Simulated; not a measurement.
# V_O (site 1) in ZrO2 (Pca2_1), charge −1

How does the lattice of ZrO2 (Pca2_1) respond to V_O (site 1) at charge −1, and which states lie at the filling edge? The model is a cell of 144 host atoms with 1 O taken out.

Calculated with an electronic-structure code; plane-wave PAW DFT, PBEsol and PBE0; relaxation and single points of a defect supercell at fixed charge in a uniform background.

## Step 1: Set-up

The cell holds 143 atoms: 48 Zr and 95 O. Cell: a = 10.513 Å, b = 11.386 Å, c = 15.211 Å, α = 90.0°, β = 90.0°, γ = 62.5°. It derives from ZrO2 (space group Pca2_1). Nearest the centre at fractional (0.451, 0.465, 0.536): Zr28 at 2.03 Å, Zr26 at 2.15 Å, Zr102 at 2.15 Å, O104 at 2.53 Å, O108 at 2.72 Å, O36 at 2.72 Å, O110 at 2.81 Å, O41 at 2.82 Å. The cell carries charge −1.

Screening for the image-charge correction: ε∞ = (5.42, 5.73, 5.43), ε0 = (22.57, 28.82, 27.19), computed on the host (DFPT, PBEsol).

The cell's shortest repeat is 10.5 Å.

Spin is on, and the cell's moment is fixed at 1 μB.

## Step 2: Relaxation, PBEsol

Each atom starts 0.05 Å or so off its site in a random direction. Forces are taken at the zone centre alone. The cell holds 1 electron more than the neutral one, with a uniform background that keeps it neutral on the whole. The electron count is odd, so at least one spin is unpaired; this run locks the moment at 1 μB.

File qm1_M1.relax/input.yaml:

```yaml
crystal:
  lattice:
    - [5.25657752, 0.0, 0.0]
    - [5.25657752, 10.10017554, 0.0]
    - [0.0, 0.0, 5.07048323]
  atoms:
    - { symbol: Zr, position: [0.164979, 0.866385, 0.747311] }
    - { symbol: Zr, position: [0.664979, 0.366385, 0.747311] }
    - { symbol: Zr, position: [0.39775, 0.133615, 0.747311] }
    - { symbol: Zr, position: [0.89775, 0.633615, 0.747311] }
    - { symbol: Zr, position: [0.335021, 0.633615, 0.247311] }
    - { symbol: Zr, position: [0.835021, 0.133615, 0.247311] }
    - { symbol: Zr, position: [0.10225, 0.366385, 0.247311] }
    - { symbol: Zr, position: [0.60225, 0.866385, 0.247311] }
    - { symbol: O, position: [0.001185, 0.230892, 0.500001] }
    - { symbol: O, position: [0.501185, 0.730892, 0.500001] }
    - { symbol: O, position: [0.402222, 0.964963, 0.608688] }
    - { symbol: O, position: [0.902222, 0.464963, 0.608688] }
    - { symbol: O, position: [0.332149, 0.535037, 0.608688] }
    - { symbol: O, position: [0.832149, 0.035037, 0.608688] }
    - { symbol: O, position: [0.462969, 0.269108, 0.500001] }
    - { symbol: O, position: [0.962969, 0.769108, 0.500001] }
    - { symbol: O, position: [0.167851, 0.964963, 0.108688] }
    - { symbol: O, position: [0.667851, 0.464963, 0.108688] }
    - { symbol: O, position: [0.498815, 0.269108, 1.0e-06] }
    - { symbol: O, position: [0.998815, 0.769108, 1.0e-06] }
    - { symbol: O, position: [0.097778, 0.535037, 0.108688] }
    - { symbol: O, position: [0.597778, 0.035037, 0.108688] }
    - { symbol: O, position: [0.037031, 0.230892, 1.0e-06] }
    - { symbol: O, position: [0.537031, 0.730892, 1.0e-06] }
  supercell: [2, 1, 3]
  defects: [{ vacancy: 35 }]
total_charge: -1
basis:
  ecutwfc: 420
  xc_grid: 2
hamiltonian:
  xc: pbesol
kpoints:
  mp_grid: { grid: [1, 1, 1] }
magnetization:
  spin_polarized: true
  initial_magnetization: 1
  spin_locking: { lock_magnetization: hard }
scf:
  occupations: { method: fixed }
  max_iter: 60
output:
  forces: true
  charged_corrections:
    epsilon: [5.42, 5.73, 5.43]
    static_epsilon: [22.57, 28.82, 27.19]
    defect_position: [0.449356, 0.46632, 0.53537]
relax:
  f_tol: 0.02
  max_steps: 60
  random_displacement: { amplitude: 0.05, seed: 8596 }
checkpoint:
  write: "../qm1_M1.relax.run"
  compress: false
  write_wavefunctions: true
  write_every: 100000
```

Started as:

```sh
$ dft run input.yaml --threads 32 --pin off --max-ram 131891MiB --backend cuda --events-out ev --progress --plain --runs-dir out
```

Numbers of over 12 decimals in the logs are rounded to 6 here.

Log:

```text
[... repeated set-up lines and file paths are left out, and long positions are rounded to six places ...]
Engine: dft, aarch64-unknown-linux-gnu
Pseudopotentials: kind: paw
Pseudopotential: Zr, paw, valence charge 12, recommended cutoff 420 eV (normal), Zr.paw
Pseudopotential: O, paw, valence charge 6, recommended cutoff 420 eV (normal), O.paw
Functional definition: PBEsol
  exchange = pbesol_x
  correlation = pbesol_c
[...]
Crystal: 143 atoms, lattice volume = 1615.223 Å³
Basis set: ecut = 420 eV, 31607 PW (Γ), exchange–correlation on 144×160×216 points (8 copies of the dense FFT grid, shifted against one another)
Bands: 717, of which v1, the nominal top of the filled ones, is band 574 counted from 1 (573 counted from 0)
Symmetry: 1 space group operations
k-points: 1
Non-local potential: Zr, projectors of the file, l = 0: 3, l = 1: 2, l = 2: 2, l = 3: 2
Non-local potential: O, projectors of the file, l = 0: 2, l = 1: 2, l = 2: 1
PAW form: soft (Blöchl's): semilocal exchange-correlation on the pseudo side does not see the compensation charge
PAW frozen core: Zr, regenerated for the run's functional, and the local potential with it (the file was generated under x = pbe(κ = 0.804, μ = 0.219515), c = pbe(β = 0.066725))
PAW frozen core: O, regenerated for the run's functional, and the local potential with it (the file was generated under x = pbe(κ = 0.804, μ = 0.219515), c = pbe(β = 0.066725))
PAW one-centre angular grid: Zr, 590 points (default); XC on 64 Gauss nodes
PAW one-centre angular grid: O, 110 points (default); XC on 64 Gauss nodes
Initial density: superposition of atomic densities (chi_scale 0.1, normalization cell, long waves kept (reshape's long-wave potential 0.38 eV rms))
Starting moments: Σ|m| = 1 μB on 143 of 143 sites
Initial wavefunctions: pseudopotential atomic-orbital guess
[...]
Functional: x = pbesol(κ = 0.804, μ = 0.123457), c = pbesol(β = 0.046)
SCF iter   1: F=—  HF=-251697.623583 eV  |Δ(HF+E_count)|=         —  Δρ=2.66e-2 (↑2.66e-2 ↓2.63e-2)  dr2=4.53e1  dr2_m=8.97e-2  M=1.000 μB ∫|m|=1.063 μB  Hψ=4356
preconditioner: auto → Resta (q_TF=auto, 2.577 Å⁻¹)  ε∞=4.3  [insulator: Δε(μ)=0.174 eV  Ē_g=16.456 eV  n_scr=480 (ndim 8)  ℏωp=29.7 eV  f_vac=0.000  ε∞_Penn≈4.3]
spin=Collinear: Resta preconditioning applied to the charge; magnetization (m = ρ↑ − ρ↓) channel mixes plain (no charge-response kernel on spin).
SCF iter   2: F=—  HF=-251694.105695 eV  |Δ(HF+E_count)|=    3.52e0  Δρ=1.96e-2 (↑1.95e-2 ↓1.96e-2)  dr2=2.20e1  dr2_m=2.13e-2  M=1.000 μB ∫|m|=1.047 μB  Hψ=1541
[...]
SCF iter  11: F=-251691.999546 eV  HF=-251691.999546 eV  |Δ(HF+E_count)|=   8.86e-7  Δρ=6.92e-6 (↑6.92e-6 ↓5.83e-6)  dr2=3.04e-6  dr2_m=9.87e-8  M=1.000 μB ∫|m|=1.112 μB  Hψ=4305
SCF 1 converged in 11 iterations: F = -251691.999546 eV  dr2 = 3.04e-6
  greatest PAW one-centre occupation: 0.996 electrons in one spin orbital (limit 2), on the Zr atom at site 27 (counted from 0), in its partial waves of l = 0
relax step   1: F+E_penalty+E_count = -251691.99954565 eV  Δ(F+E_penalty+E_count) = +0.000e0 eV  max|allowed force component| = 1.563e0 eV/Å  Δτ_max = 0.0000 Å  (11 SCF iters, dr2 threshold 1.00e-5 eV, accepted)
[... the SCF cycles and remarks between the steps are left out from here to the last step ...]
relax step   2: F+E_penalty+E_count = -251694.08139156 eV  Δ(F+E_penalty+E_count) = -2.082e0 eV  max|allowed force component| = 1.054e0 eV/Å  Δτ_max = 0.1091 Å  (6 SCF iters, dr2 threshold 1.00e-4 eV, accepted)
relax step   3: F+E_penalty+E_count = -251694.59086161 eV  Δ(F+E_penalty+E_count) = -5.095e-1 eV  max|allowed force component| = 1.204e0 eV/Å  Δτ_max = 0.2000 Å  (6 SCF iters, dr2 threshold 6.94e-5 eV, accepted)
relax step   4: F+E_penalty+E_count = -251694.92847239 eV  Δ(F+E_penalty+E_count) = -3.376e-1 eV  max|allowed force component| = 4.447e-1 eV/Å  Δτ_max = 0.2000 Å  (7 SCF iters, dr2 threshold 1.00e-4 eV, accepted)
relax step   5: F+E_penalty+E_count = -251695.02099540 eV  Δ(F+E_penalty+E_count) = -9.252e-2 eV  max|allowed force component| = 1.396e-1 eV/Å  Δτ_max = 0.0513 Å  (6 SCF iters, dr2 threshold 2.70e-5 eV, accepted)
relax step   6: F+E_penalty+E_count = -251695.02856388 eV  Δ(F+E_penalty+E_count) = -7.568e-3 eV  max|allowed force component| = 7.997e-2 eV/Å  Δτ_max = 0.0147 Å  (6 SCF iters, dr2 threshold 1.92e-6 eV, accepted)
relax step   7: F+E_penalty+E_count = -251695.03097303 eV  Δ(F+E_penalty+E_count) = -2.409e-3 eV  max|allowed force component| = 3.636e-2 eV/Å  Δτ_max = 0.0080 Å  (6 SCF iters, dr2 threshold 6.30e-7 eV, accepted)
relax step   8: F+E_penalty+E_count = -251695.03137495 eV  Δ(F+E_penalty+E_count) = -4.019e-4 eV  max|allowed force component| = 2.691e-2 eV/Å  Δτ_max = 0.0077 Å  (6 SCF iters, accepted)
relax step   9: F+E_penalty+E_count = -251695.03148544 eV  Δ(F+E_penalty+E_count) = -1.105e-4 eV  max|allowed force component| = 2.495e-2 eV/Å  Δτ_max = 0.0053 Å  (6 SCF iters, accepted)
relax step  10: F+E_penalty+E_count = -251695.03135438 eV  Δ(F+E_penalty+E_count) = +1.311e-4 eV  max|allowed force component| = 4.764e-2 eV/Å  Δτ_max = 0.0065 Å  (6 SCF iters, rejected (line search))
[...]
SCF iter   4: F=—  HF=-251695.031827 eV  |Δ(HF+E_count)|=   2.45e-6  Δρ=4.71e-6 (↑4.71e-6 ↓4.29e-6)  dr2=1.12e-6  dr2_m=8.78e-9  M=1.000 μB ∫|m|=1.086 μB  Hψ=2094
SCF iter   5: F=—  HF=-251695.031827 eV  |Δ(HF+E_count)|=   7.14e-8  Δρ=1.58e-6 (↑1.57e-6 ↓1.58e-6)  dr2=1.35e-7  dr2_m=2.32e-9  M=1.000 μB ∫|m|=1.086 μB  Hψ=2232
SCF iter   6: F=-251695.031827 eV  HF=-251695.031827 eV  |Δ(HF+E_count)|=   9.02e-9  Δρ=5.91e-7 (↑5.91e-7 ↓5.75e-7)  dr2=1.95e-8  dr2_m=3.19e-10  M=1.000 μB ∫|m|=1.086 μB  Hψ=3360
SCF 11 converged in 6 iterations: F = -251695.031827 eV  dr2 = 1.95e-8
relax step  11: F+E_penalty+E_count = -251695.03182673 eV  Δ(F+E_penalty+E_count) = -3.413e-4 eV  max|allowed force component| = 3.616e-3 eV/Å  Δτ_max = 0.0031 Å  (6 SCF iters, accepted)
[...]
NSCF: frozen V_eff on 1 k-points
the band table was solved once a step of the walk had ended and its energy, with any forces and stress, was formed, with the checks that follow a solve (6250 applications of the Hamiltonian). They found nothing against the state; [...]
SCF converged after 6 iterations
Stability checked in part: among states of this total moment the steps that led to this state did not find it unstable. No probe was made; neither looks for a lower state of another moment (fixed_total_moment; see scf.lower_state_search)
Magnetization: 1.0000 μB (574.0000 up, 573.0000 down)
Absolute magnetization: 1.0946 μB (∫|ρ↑−ρ↓|, with the PAW one-centre terms)
Spin contamination: 0.0031 ħ² per cell (⟨S²⟩ above its minimum at these occupations)
Per-site moments (μB) at R_I (Å): [(0.00127924, 0.842539), (0.00711674, 0.839881), (0.000657309, 0.837555), [... 6 left out ...]
Free energy (F): -251695.031827 eV
Harris-Foulkes:  -251695.031827 eV  (|F-HF|=5.94e-9)
Internal energy: -251695.031827 eV  (E = F + TS)
E sigma→0 (E₀):  -251695.031827 eV
Fermi energy:    14.655172 (↑ 14.655172, ↓ 13.784934) eV
--- Per-component energies (eV) ---
  E_band       = -3625.522586
  E_kinetic    = 32796.193306
  E_local      = -56648.851564  (includes V_loc(G=0)·N_el)
  E_nonlocal   = 8300.720289
  E_hartree    = 18667.300791
  E_xc         = -14744.253366
  E_vxc        = -18177.520326  (∫ρ·V_xc dr)
  E_paw        = -153623.670057  (= ΣΔE_a)
  E_vpaw       = -7230.902613  (= ΣTr[D̂ρ^β])
  E_aug_tail   = 0.235757  (compensation charges beyond the density's cutoff)
  E_ewald      = -86454.013915
  E_core_change = 11.306932  (= ΣΔE_core)
  E_smearing   = -0.000000  (= −TS)
  E_closure    = 0.000000  (closes the sum)
  E_deformation_potential = -21.153142  (in the stress; not in F)
  Σ components = -251695.031827   (vs F -251695.031827, Δ=0.00e0)
--- Forces (eV/Å), atoms counted from 1 ---
  atom   1  Zr     0.00102141    -0.00067347    -0.00002456
  atom   2  Zr     0.00017779    -0.00042063     0.00085629
  [... 4 atoms left out ...]
  [... 137 more lines of this table ...]
  max |Σ_I F_I| component: 2.58e-5 eV/Å
--- Charged-cell corrections in eV (Makov–Payne, q = -1.000 e, ε = [22.570, 28.820, 27.190]) ---
  F (periodic)     = -251695.031827  (uncorrected; the corrections below are reported, never added to it)
  E_corr1          = +0.064290  (monopole, q²α_M/2ε̄L, of the cell on which ε is isotropic)
  F Makov-Payne    = -251694.967537  (F + E_corr1; no measured alignment; for a localised charge, not one spread in a band: unchecked)
  no potential alignment in this run, which stands beside a crystal: run the host's input off dft write-host-input, and read the two finished runs by dft place-levels (neither reads a slab, a wire or a sheet, whose cell leaves a vacuum)
--- Band table (eV) ---
  k-point 0 ↑: bands = ["-36.2786", "-36.2644", "-36.2619", "-36.2579", "-36.2539", "-36.2524", "-36.2503", "-36.2485", "-36.2459", [... rest cut ...]
  k-point 0 ↓: bands = ["-36.2778", "-36.2614", "-36.2611", "-36.2561", "-36.2526", "-36.2512", "-36.2494", "-36.2476", "-36.2451", [... rest cut ...]
--- Relaxed structure (11 steps of the walk, 10 accepted, 0 SCFs on fresh bases) ---
  F+E_penalty+E_count = -251695.03182673 eV   max|allowed force component| = 3.616e-3 eV/Å
  atoms:
    - { symbol: Zr, position: [0.083167, 0.864887, 0.250703] }
    - { symbol: Zr, position: [0.333993, 0.364427, 0.247328] }
    [... 4 atoms left out ...]
  [... 137 more lines of this table ...]
```

The job ended after 13 s (1 × NVIDIA GB200 with 32 threads of Arm Neoverse V2, shared host; peak memory 2.7 GiB; 61 s of CPU time).

The steps of the relaxation:

```tsv
step	energy less that of the first step (eV)	largest force component (eV/Å)
1	0.0000	1.5626
2	-2.0818	1.0538
3	-2.5913	1.2042
4	-2.9289	0.4447
5	-3.0214	0.1396
6	-3.0290	0.0800
7	-3.0314	0.0364
8	-3.0318	0.0269
9	-3.0319	0.0249
10	-3.0318	0.0476
11	-3.0323	0.0036
```

Relaxation step 10 was tried and not accepted.

The atoms that moved most (Å, from the sites as typed, ahead of the random displacement):

```tsv
atom	dx	dy	dz	length
O108	-0.092	-0.058	-0.038	0.115
Zr29	0.074	-0.055	0.066	0.114
O142	-0.059	-0.085	0.015	0.105
Zr28	-0.050	-0.071	0.008	0.087
O104	0.016	0.079	-0.014	0.082
O140	-0.019	0.052	0.049	0.074
Zr126	-0.020	0.004	-0.070	0.073
O36	0.040	0.016	0.057	0.072
```

The largest force component ends at 0.0036 eV/Å, within the tolerance of 0.02 eV/Å. The energy fell by 3.03 eV, counted from the randomly displaced start.

The atoms nearest to the centre after the run:

```tsv
atom	distance (Å)
Zr28	1.955
Zr26	2.128
Zr102	2.167
O104	2.456
O108	2.617
O36	2.689
O110	2.817
O34	2.862
O41	2.870
O65	2.871
```

## Step 3: Single point

The energy is taken again at one point at (¼, ¼, ¼), on the same structure. This run also reports how far each state near the gap is spread, and the spin density at the nuclei.

The sampling is now one point at (¼, ¼, ¼).

File qm1_M1.semi/input.yaml:

```yaml
crystal:
  checkpoint: "../qm1_M1.relax.run"
  host: checkpoint
total_charge: -1
basis:
  ecutwfc: 420
  xc_grid: 2
hamiltonian:
  xc: pbesol
kpoints:
  mp_grid: { grid: [1, 1, 1], shift: [0.25, 0.25, 0.25] }
magnetization:
  spin_polarized: true
  initial_magnetization: 1
  spin_locking: { lock_magnetization: hard }
scf:
  occupations: { method: fixed }
  max_iter: 60
output:
  forces: true
  charged_corrections:
    epsilon: [5.42, 5.73, 5.43]
    static_epsilon: [22.57, 28.82, 27.19]
    defect_position: [0.449356, 0.46632, 0.53537]
  eigenvalues: true
  eigenstates: { localisation: true }
  efg: {}
checkpoint:
  read: "../qm1_M1.relax.run"
  write: "../qm1_M1.semi.run"
  compress: false
  write_wavefunctions: false
  write_every: 100000
```

Log:

```text
[...]
crystal.checkpoint: the structure is that of <dir>, a `relax` run, at its step 11: its result, under pbesol at a charge of -1 e; 143 atoms read, 0 with a starting moment; crystal.structure_sha256 for this input is
Zr: output.efg is read without spin–orbit coupling, which moves field gradients at and beside such atoms by some per cent and up to a factor of two; PAW files take it under magnetization.noncollinear and magnetization.spin_orbit
[...]
device memory: the entry about to start is reckoned to put 13.8 GiB on a device that reports 182.5 GiB free
GPU FFT provider: cuFFT
GPU libraries: cuBLAS 13.8.1, cuFFT 12.4.0, cuSOLVER 12.3.2
GPU matrix products: emulated (plane waves: as basis.precision tells), large ones in fixed point in workspaces of 1.00 GiB
Crystal: 143 atoms, lattice volume = 1615.223 Å³
Basis set: ecut = 420 eV, 31607 PW (Γ), exchange–correlation on 144×160×216 points (8 copies of the dense FFT grid, shifted against one another)
Bands: 717, of which v1, the nominal top of the filled ones, is band 574 counted from 1 (573 counted from 0)
Symmetry: 1 space group operations
[...]
k-points: 1
[...]
Stability of the state it starts from, as read at its close in the collinear treatment: not read negative (Ritz values of 1 − χ₀K, real part plus size of imaginary part, from 1.1 to 2.1, by its mixing steps under no symmetry); [...]
Starting moments: Σ|m| = 1 μB on 143 of 143 sites; this step starts from the density that it was given
[...]
GPU buffer pool allocated for 622080 grid points (all kernels)
GPU transforms: local potential and band sums: pruned to the plane-wave sphere, on 72×80×108
[...]
iter 1 solved again at ethr=2.54e-7 eV; its pass at ethr=3.10e-3 eV (dr2=2.91e-3 eV) is discarded
[...]
SCF iter   8: F=-251695.205629 eV  HF=-251695.205629 eV  |Δ(HF+E_count)|=   1.50e-8  Δρ=2.20e-7 (↑2.20e-7 ↓2.08e-7)  dr2=2.95e-9  dr2_m=1.33e-10  M=1.000 μB ∫|m|=1.081 μB  Hψ=2590
SCF 1 converged in 8 iterations: F = -251695.205629 eV  dr2 = 2.95e-9
[...]
SCF converged after 8 iterations
[...]
Magnetization: 1.0000 μB (574.0000 up, 573.0000 down)
Absolute magnetization: 1.0891 μB (∫|ρ↑−ρ↓|, with the PAW one-centre terms)
[...]
Per-site moments (μB) at R_I (Å): [(0.00138841, 0.842539), (0.00689266, 0.839881), (0.000585546, 0.837555), [... 6 left out ...]
Free energy (F): -251695.205629 eV
[...]
Internal energy: -251695.205629 eV  (E = F + TS)
E sigma→0 (E₀):  -251695.205629 eV
Fermi energy:    14.635937 (↑ 14.635937, ↓ 13.794174) eV
[...]
--- Forces (eV/Å), atoms counted from 1 ---
  atom   1  Zr     0.01145455    -0.00262487    -0.01505252
  atom   2  Zr     0.00566944     0.00115133    -0.01368225
  [... 4 atoms left out ...]
  [... 137 more lines of this table ...]
  max |Σ_I F_I| component: 1.83e-5 eV/Å
--- PAW observables at the nuclei: V_zz in 10²¹ V/m², potentials from the cell's mean, atoms counted from 1 ---
  [...]
F Makov-Payne    = n/a  (the rows are of the electrons' constant alone; dft place-levels tells what screens the charge)
[...]
--- Band table (eV) ---
[...]
```

Run time: 8.1 s. Hardware: 1 × NVIDIA GB200 with 32 threads; peak memory 2.6 GiB.

In the SCF lines HF is the Harris–Foulkes energy and dr2 the Hartree energy of the density residual, in eV; the loop may stop once dr2 is under the threshold and the program's other checks hold. Hψ counts applications of the Hamiltonian.

Under PBEsol at one point at (¼, ¼, ¼) the largest force component on this structure is 0.04 eV/Å.

States next to the filling edge at the first k-point, on the run's own zero (eigenstates.tsv). The participation number counts the atoms that a state is spread over, of 143; bands count from 0.

```tsv
spin	band	energy (eV)	occupation	participation	largest share on	share
down	567	10.880	1.00	54.4	O12	0.04
down	568	10.915	1.00	41.8	O106	0.07
down	569	10.928	1.00	45.8	O58	0.06
down	570	10.999	1.00	46.5	O92	0.04
down	571	11.029	1.00	50.3	O112	0.04
down	572	13.794	1.00	8.9	Zr28	0.21
down	573	14.879	0.00	23.9	Zr28	0.11
down	574	15.050	0.00	87.8	Zr73	0.03
down	575	15.088	0.00	80.3	Zr77	0.03
down	576	15.096	0.00	66.3	Zr28	0.04
down	577	15.127	0.00	83.8	Zr28	0.03
up	568	10.914	1.00	42.6	O106	0.07
up	569	10.926	1.00	44.5	O58	0.06
up	570	10.998	1.00	45.8	O92	0.04
up	571	11.028	1.00	49.1	O112	0.04
up	572	13.625	1.00	9.4	Zr28	0.21
up	573	14.636	1.00	16.9	Zr28	0.16
up	574	15.037	0.00	85.9	Zr28	0.03
up	575	15.078	0.00	82.6	Zr77	0.03
up	576	15.083	0.00	64.2	Zr28	0.06
up	577	15.111	0.00	82.5	Zr96	0.03
up	578	15.133	0.00	76.7	Zr28	0.04
```

Under PBEsol at one point at (¼, ¼, ¼), the highest filled state is spin up, spread over 17 of 143 atoms, and the lowest empty one, 0.24 eV above it, is spin down, spread over 24 of 143 atoms.

The largest moments in the atoms' spheres: Zr28 0.08, Zr26 0.05, Zr126 0.05, Zr29 0.02, Zr102 0.02, Zr124 0.01 μB.

Isotropic hyperfine couplings from the contact spin densities (Fermi contact term with core polarisation, no dipolar part), the largest:

```tsv
atom	isotope	distance from the centre (Å)	contact spin density (e/Å³)	A (MHz)
Zr28	91Zr	1.96	-0.376	23.3
Zr26	91Zr	2.13	-0.292	18.1
Zr102	91Zr	2.17	0.250	-15.5
Zr126	91Zr	3.36	-0.189	11.7
Zr29	91Zr	3.15	-0.110	6.8
O41	17O	2.87	0.0695	-6.2
O116	17O	3.04	0.0686	-6.2
Zr53	91Zr	5.12	0.0954	-5.9
O114	17O	4.26	0.0588	-5.3
Zr25	91Zr	4.50	0.0726	-4.5
```

(Part 1 of 2 ends here.)

[Logs are printed without paths, hosts, clocks, repeated set-up lines and the standing remarks that a program may print on its own settings, such as how far it seeks lower states.]

[Hosts, paths, dates, database ids (printed as entryN), source tags and the programs' standing remarks are cut or masked in the printed files.]

[A defect's name tells the site on which it was built; relaxed atoms can leave that site.]

[For some hosts the program warned that the k-mesh of the response run may be too coarse for force constants and the static dielectric constant; such warnings are not shown here.]
